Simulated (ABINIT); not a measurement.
# Completion of the band sum in GW: SnSe2 (P-3m1)

Can a closure trick stand in for empty bands in GW on SnSe2 (P-3m1)?

Program: ABINIT 10.8.3. Level of theory: PBE and many-body steps on it, plane waves. Results are calculated unless marked as measured.

## 1. The starting structure

The structure is trigonal, space group P-3m1 (No. 164). Conventional cell: a = 3.811 Å, b = 3.811 Å, c = 6.136 Å, α = 90.00°, β = 90.00°, γ = 120.00°. Nearest to Sn lie 6 Se at 2.68 Å. Nearest to Se lie 3 Sn at 2.68 Å. Farther neighbours and most contacts between anions are not listed.

The cell and positions come from the Crystallography Open Database and are kept as given unless a step says otherwise.

## 2. Empty states on the mesh, 3×3×2 mesh, 277 bands

This step: ABINIT 10.8.3; DFT, PBE, plane waves, norm-conserving pseudopotentials.

The sums over transitions need many empty states on a uniform mesh; this step solves for them.

File run.abi:

```
acell 3*1.0 Angstrom
rprim 
  3.810999999987 0.000000000003 0.000000000000
  -1.905499999996 3.300422813810 0.000000000000
  0.000000000000 0.000000000000 6.136000000000
ntypat 2
znucl 50 34
natom 3
typat 1 2 2
xred 
  0.000000000000 0.000000000000 0.000000000000
  0.333333333333 0.666666666667 0.249000000000
  0.666666666667 0.333333333333 0.751000000000
pp_dirpath "pseudos"
pseudos "Sn.upf, Se.upf"
ecut 39
ngkpt 3 3 2
nshiftk 1
shiftk 0 0 0
kptopt 1
chksymbreak 0
iscf -2
irdden 1
istwfk *1
nband 277
nbdbuf 24
tolwfr 1e-09
nstep 60
prtvol 0
indata_prefix "in"
outdata_prefix "out"
tmpdata_prefix "tmp"
```

The run is started by

```sh
$ OMP_NUM_THREADS=1 mpirun -n 8 abinit run.abi > log
```

Numbers of over 12 decimals in the logs are rounded to 6 here.

What it wrote:

```text
.Version 10.8.3 of ABINIT. v10.8.2 released Aug 2026.

 Symmetries : space group P-3 m 1 (#164); Bravais hP (primitive hexag.)
[... echo of the input left out ...]
== DATASET  1 ==================================================================
-   mpi_nproc: 8, omp_nthreads: 1 (-1 if OMP is not activated)
-    --> not optimal distribution: autoparal keyword recommended in input file <--

--- !DatasetInfo
iteration_state: {dtset: 1, }
dimensions: {natom: 3, nkpt: 6, mband: 277, nsppol: 1, nspinor: 1, nspden: 1, mpw: 6092, }
cutoff_energies: {ecut:  39.0, pawecutdg:  -1.0, }
[...]
4.18277    4.18277    4.22628    4.26300    4.27701    4.28140    4.30973    4.30973
   4.32485    4.32485    4.36554    4.37648    4.37648    4.42288    4.44127    4.44134
   4.48386    4.48522    4.52905    4.53555    4.53749
 prteigrs : prtvol=0 or 1, do not print more k-points.

== END DATASET(S) ==============================================================
================================================================================

 -outvars: echo values of variables after computation  --------
            nband         277
             nkpt           6
          spgroup         164
 [... the other variables as echoed above ...]

 Calculation completed.
```

It took 2.6 min on 8 MPI ranks of Intel Xeon Platinum 8259CL at 2.50GHz (Skylake/Cascade Lake), shared host; peak memory 0.91 GiB; 21 min of CPU time.

Numbers from this step:

```
gap                                                           : 1.063 eV
k of the valence top                                          : 0, 0, 0
k of the conduction bottom                                    : 0, 0, 0
least direct gap                                              : 1.063 eV
k points computed                                             : 6
lowest point of the top converged band, above the valence top : 109.4654 eV
```

On this mesh the gap is 1.063 eV.

The density comes from a self-consistent run that is not shown.

## 3. Screening, 3×3×2 mesh, 253 bands, screening to 190.5 eV

The RPA dielectric matrix is built and inverted for each q.

This step: RPA screening on PBE, plane waves, norm-conserving pseudopotentials.

run.abi, as its differences from that of step 2:

```diff
@@ -21,10 +21,11 @@
 chksymbreak 0
-iscf -2
-irdden 1
 istwfk *1
-nband 277
-nbdbuf 24
-tolwfr 1e-09
-nstep 60
-prtvol 0
+occopt 1
+irdwfk 1
+optdriver 3
+nband 253
+ecuteps 7
+inclvkb 2
+awtr 1
+symchi 1
 indata_prefix "in"
```

What it wrote:

```text
.Version 10.8.3 of ABINIT. v10.8.2 released Aug 2026.

 Symmetries : space group P-3 m 1 (#164); Bravais hP (primitive hexag.)
[... echo of the input left out ...]
== DATASET  1 ==================================================================
-   mpi_nproc: 8, omp_nthreads: 1 (-1 if OMP is not activated)

--- !DatasetInfo
iteration_state: {dtset: 1, }
dimensions: {natom: 3, nkpt: 6, mband: 253, nsppol: 1, nspinor: 1, nspden: 1, mpw: 6092, }
cutoff_energies: {ecut:  39.0, pawecutdg:  -1.0, }
electrons: {nelect:   4.60000000E+01, charge:   0.00000000E+00, occopt:   1.00000000E+00, tsmear:   1.00000000E-02, }

 SCREENING: Calculation of the susceptibility and dielectric matrices

 Based on a program developped by R.W. Godby, V. Olevano, G. Onida, and L. Reining.
 Incorporated in ABINIT by V. Olevano, G.-M. Rignanese, and M. Torrent.
.Using double precision arithmetic ; gwpc =  8

[... cell and pseudopotentials left out ...]
--------------------------------------------------------------------------------

 ==== K-mesh for the wavefunctions ====
 Number of points in the irreducible wedge :     6
[... list of points left out ...]
 Together with 12 symmetry operations and time-reversal symmetry
 yields    18 points in the full Brillouin Zone.

 ==== Q-mesh for the screening function ====
 Number of points in the irreducible wedge :     6
[... list of points left out ...]
 Together with 12 symmetry operations and time-reversal symmetry
 yields    18 points in the full Brillouin Zone.

 setmesh: FFT mesh size selected  =    25x   25x   48
          total number of points  =        30000

 vcoul_init : cutoff-mode = AUXILIARY_FUNCTION
 q-points for optical limit:   1
     1)      0.000010    0.000020    0.000030

- screening: taking advantage of time-reversal symmetry
- Maximum band index for partially occupied states nbvw = 23
- Remaining bands to be divided among processors   nbcw = 230
- Number of bands treated by each node ~28

 Number of electrons calculated from density =   46.0000; Expected =   46.0000
 average of density, n =  0.088322
 r_s =    1.3930
 omega_plasma =   28.6675 [eV]

 calculating chi0 at frequencies [eV] :
  1    0.000000E+00    0.000000E+00
  2    0.000000E+00    2.866746E+01

--------------------------------------------------------------------------------
  q-point number  1        q = ( 0.000000, 0.000000, 0.000000) [r.l.u.]
--------------------------------------------------------------------------------
[... chi0 elements left out ...]
 For q-point:  0.000010 0.000020 0.000030
  dielectric constant =  20.2267
  dielectric constant without local fields =  23.0342

  Average fulfillment of the sum rule on Im[epsilon] for q-point    1 :     90.72  [%]
[... wings left out ...]
  q-point number  2        q = ( 0.333333, 0.000000, 0.000000) [r.l.u.]
--------------------------------------------------------------------------------
[... chi0 elements left out ...]
  Average fulfillment of the sum rule on Im[epsilon] for q-point    2 :     97.86  [%]

 [... 4 further q-points ...]
```

Wall time 75 s (8 MPI ranks); peak memory 2.2 GiB; 9.9 min of CPU time.

Numbers from this step:

```yaml
eps_infinity_with_local_fields_on_this_mesh_along_the_program_s_q_direction: 20.23
the_same_without_local_fields: 23.03
plasma_frequency: 28.67 eV
plane_waves_in_the_screening_matrix: 463
```

Local fields lower ε∞ by 12 %. On a Γ-centred mesh this coarse the value itself is usually too large, while a short band sum pulls it down.

## 4. 253 bands

The self-energy is evaluated for the states that the input lists, and the levels follow from it, in one-shot runs by the linearised quasiparticle equation.

This step: G0W0 on PBE, plane waves, norm-conserving pseudopotentials.

run.abi, as its differences from that of step 3:

```diff
@@ -24,8 +24,15 @@
 irdwfk 1
-optdriver 3
+optdriver 4
 nband 253
+gwcalctyp 0
+ecutsigx 39
+symsigma 1
+nkptgw 1
+kptgw 
+  0.0000000000 0.0000000000 0.0000000000
+bdgw 
+  21 25
 ecuteps 7
-inclvkb 2
-awtr 1
-symchi 1
+irdscr 1
+ppmodel 1
 indata_prefix "in"
```

What it wrote:

```text
.Version 10.8.3 of ABINIT. v10.8.2 released Aug 2026.

 Symmetries : space group P-3 m 1 (#164); Bravais hP (primitive hexag.)
[... echo of the input left out ...]
== DATASET  1 ==================================================================
-   mpi_nproc: 8, omp_nthreads: 1 (-1 if OMP is not activated)

--- !DatasetInfo
iteration_state: {dtset: 1, }
dimensions: {natom: 3, nkpt: 6, mband: 253, nsppol: 1, nspinor: 1, nspden: 1, mpw: 6092, }
cutoff_energies: {ecut:  39.0, pawecutdg:  -1.0, }
electrons: {nelect:   4.60000000E+01, charge:   0.00000000E+00, occopt:   1.00000000E+00, tsmear:   1.00000000E-02, }

 SIGMA: Calculation of the GW corrections

 Based on a program developped by R.W. Godby, V. Olevano, G. Onida, and L. Reining.
 Incorporated in ABINIT by V. Olevano, G.-M. Rignanese, and M. Torrent.
.Using double precision arithmetic ; gwpc =  8

[... cell and pseudopotentials left out ...]
--------------------------------------------------------------------------------

 ==== K-mesh for the wavefunctions ====
 Number of points in the irreducible wedge :     6
[... list of points left out ...]
 Together with 12 symmetry operations and time-reversal symmetry
 yields    18 points in the full Brillouin Zone.

 ==== Q-mesh for screening function ====
 Number of points in the irreducible wedge :     6
[... list of points left out ...]
 Together with 12 symmetry operations and time-reversal symmetry
 yields    18 points in the full Brillouin Zone.

 vcoul_init : cutoff-mode = AUXILIARY_FUNCTION
 q-points for optical limit:   1
     1)      0.000010    0.000020    0.000030
 setmesh: FFT mesh size selected  =    36x   36x   72
          total number of points  =        93312

 Number of electrons calculated from density =   46.0000; Expected =   46.0000
 average of density, n =  0.088322
 r_s =    1.3930
 omega_plasma =   28.6675 [eV]

 === KS Band Gaps ===
  >>>> For spin  1
   Minimum direct gap =   1.0626 [eV], located at k-point      :   0.0000  0.0000  0.0000
   Fundamental gap    =   1.0626 [eV], Top of valence bands at :   0.0000  0.0000  0.0000
                                       Bottom of conduction at :   0.0000  0.0000  0.0000
 SIGMA fundamental parameters:
 PLASMON POLE MODEL  1
 number of plane-waves for SigmaX                 5979
 number of plane-waves for SigmaC and W            463
 number of plane-waves for wavefunctions          5979
 number of bands                                   253
 number of independent spin polarizations            1
 number of spinorial components                      1
 number of k-points in IBZ                           6
 number of q-points in IBZ                           6
 number of symmetry operations                      12
 number of k-points in BZ                           18
 number of q-points in BZ                           18
 number of frequencies for dSigma/dE                 9
 frequency step for dSigma/dE [eV]                0.25
 number of omega for Sigma on real axis              0
 max omega for Sigma on real axis  [eV]           0.00
 zcut for avoiding poles [eV]                     0.10

 EPSILON^-1 parameters (SCR file):
 dimension of the eps^-1 matrix on file            463
 dimension of the eps^-1 matrix used               463
 number of plane-waves for wavefunctions          5979
 number of bands                                   253
 number of q-points in IBZ                           6
 number of frequencies                               2
 number of real frequencies                          1
 number of imag frequencies                          1

 matrix elements of self-energy operator (all in [eV])

 Perturbative Calculation

--- !SelfEnergy_ee
iteration_state: {dtset: 1, }
kpoint     : [   0.000,    0.000,    0.000, ]
spin       : 1
KS_gap     :    1.063
QP_gap     :    1.881
Delta_QP_KS:    0.818
data: !SigmaeeData |
     Band     E0 <VxcDFT>   SigX SigC(E0)      Z dSigC/dE  Sig(E)    E-E0       E
       21   3.393 -13.952 -17.164   1.989   0.784  -0.275 -14.911  -0.959   2.434
       22   3.393 -13.952 -17.164   1.989   0.784  -0.275 -14.911  -0.959   2.434
       23   3.798 -14.046 -17.403   1.910   0.787  -0.271 -15.185  -1.138   2.660
       24   4.861 -13.167 -10.116  -3.450   0.803  -0.245 -13.487  -0.320   4.541
       25   6.747 -11.004  -7.092  -4.135   0.809  -0.237 -11.184  -0.181   6.566

== END DATASET(S) ==============================================================
================================================================================

 -outvars: echo values of variables after computation  --------
           etotal      0.0000000000E+00
            nband         253
             nkpt           6
          spgroup         164
 [... the other variables as echoed above ...]

 Calculation completed.
```

Elapsed: 16 s, on 8 MPI ranks; peak memory 2.2 GiB.

Numbers from this step:

```
G0W0 gap on the points computed              : 1.881 eV
starting gap on the mesh                     : 1.063 eV
k of the valence top                         : 0, 0, 0
k of the conduction bottom                   : 0, 0, 0
Z at the valence top                         : 0.787
Z at the conduction bottom                   : 0.803
least direct G0W0 gap on the computed points : 1.881 eV
```

The gap on the mesh goes from 1.06 eV to 1.88 eV, a correction of +0.82 eV.

## 5. Screening, 3×3×2 mesh, 43 bands, screening to 190.5 eV

This step: RPA screening on PBE, plane waves, norm-conserving pseudopotentials.

run.abi, as its differences from that of step 4:

```diff
@@ -24,15 +24,8 @@
 irdwfk 1
-optdriver 4
-nband 253
-gwcalctyp 0
-ecutsigx 39
-symsigma 1
-nkptgw 1
-kptgw 
-  0.0000000000 0.0000000000 0.0000000000
-bdgw 
-  21 25
+optdriver 3
+nband 43
 ecuteps 7
-irdscr 1
-ppmodel 1
+inclvkb 2
+awtr 1
+symchi 1
 indata_prefix "in"
```

What it wrote:

```text
.Version 10.8.3 of ABINIT. v10.8.2 released Aug 2026.

 Symmetries : space group P-3 m 1 (#164); Bravais hP (primitive hexag.)
[... echo of the input left out ...]
== DATASET  1 ==================================================================
-   mpi_nproc: 8, omp_nthreads: 1 (-1 if OMP is not activated)

--- !DatasetInfo
iteration_state: {dtset: 1, }
dimensions: {natom: 3, nkpt: 6, mband: 43, nsppol: 1, nspinor: 1, nspden: 1, mpw: 6092, }
cutoff_energies: {ecut:  39.0, pawecutdg:  -1.0, }
electrons: {nelect:   4.60000000E+01, charge:   0.00000000E+00, occopt:   1.00000000E+00, tsmear:   1.00000000E-02, }

 SCREENING: Calculation of the susceptibility and dielectric matrices

 Based on a program developped by R.W. Godby, V. Olevano, G. Onida, and L. Reining.
 Incorporated in ABINIT by V. Olevano, G.-M. Rignanese, and M. Torrent.
.Using double precision arithmetic ; gwpc =  8

[... cell and pseudopotentials left out ...]
--------------------------------------------------------------------------------

 ==== K-mesh for the wavefunctions ====
 Number of points in the irreducible wedge :     6
[... list of points left out ...]
 Together with 12 symmetry operations and time-reversal symmetry
 yields    18 points in the full Brillouin Zone.

 ==== Q-mesh for the screening function ====
 Number of points in the irreducible wedge :     6
[... list of points left out ...]
 Together with 12 symmetry operations and time-reversal symmetry
 yields    18 points in the full Brillouin Zone.

 setmesh: FFT mesh size selected  =    25x   25x   48
          total number of points  =        30000

 vcoul_init : cutoff-mode = AUXILIARY_FUNCTION
 q-points for optical limit:   1
     1)      0.000010    0.000020    0.000030

- screening: taking advantage of time-reversal symmetry
- Maximum band index for partially occupied states nbvw = 23
- Remaining bands to be divided among processors   nbcw = 20
- Number of bands treated by each node ~2

 Number of electrons calculated from density =   46.0000; Expected =   46.0000
 average of density, n =  0.088322
 r_s =    1.3930
 omega_plasma =   28.6675 [eV]

 calculating chi0 at frequencies [eV] :
  1    0.000000E+00    0.000000E+00
  2    0.000000E+00    2.866746E+01

--------------------------------------------------------------------------------
  q-point number  1        q = ( 0.000000, 0.000000, 0.000000) [r.l.u.]
--------------------------------------------------------------------------------
[... chi0 elements left out ...]
 For q-point:  0.000010 0.000020 0.000030
  dielectric constant =  19.9181
  dielectric constant without local fields =  22.9352

  Average fulfillment of the sum rule on Im[epsilon] for q-point    1 :     23.69  [%]
[... wings left out ...]
  q-point number  2        q = ( 0.333333, 0.000000, 0.000000) [r.l.u.]
--------------------------------------------------------------------------------
[... chi0 elements left out ...]
  Average fulfillment of the sum rule on Im[epsilon] for q-point    2 :     29.95  [%]

 [... 4 further q-points ...]
```

Wall time 11 s (8 MPI ranks); peak memory 1.5 GiB.

This step gave:

* ε∞ with local fields, on this mesh, along the program's q direction: 19.92
* the same without local fields: 22.94
* plasma frequency: 28.67 eV
* plane waves in the screening matrix: 463

(Continued in part 2 of 2.)

[Paths, hosts, dates, memory and timing lines, banners, echoed tables and standing remarks are left out of the program output.]

[Logs are printed without paths, hosts, clocks, repeated set-up lines and the standing remarks that a program may print on its own settings, such as how far it seeks lower states.]

[Runs of the session that timed out or met a known fault of the program may be left out.]

[Hosts, paths, dates, database ids (printed as entryN), source tags and the programs' standing remarks are cut or masked in the printed files.]

[G0W0 gaps are taken among the corrected bands and points alone; a level outside them can change the order at an edge.]

[Where the unnamed code stands beside ABINIT at settings called matched, ABINIT's density can come from a denser mesh and the files from another edition; pairs whose starting gaps differed by over 0.03 eV were left out, so agreement reads better than it is.]
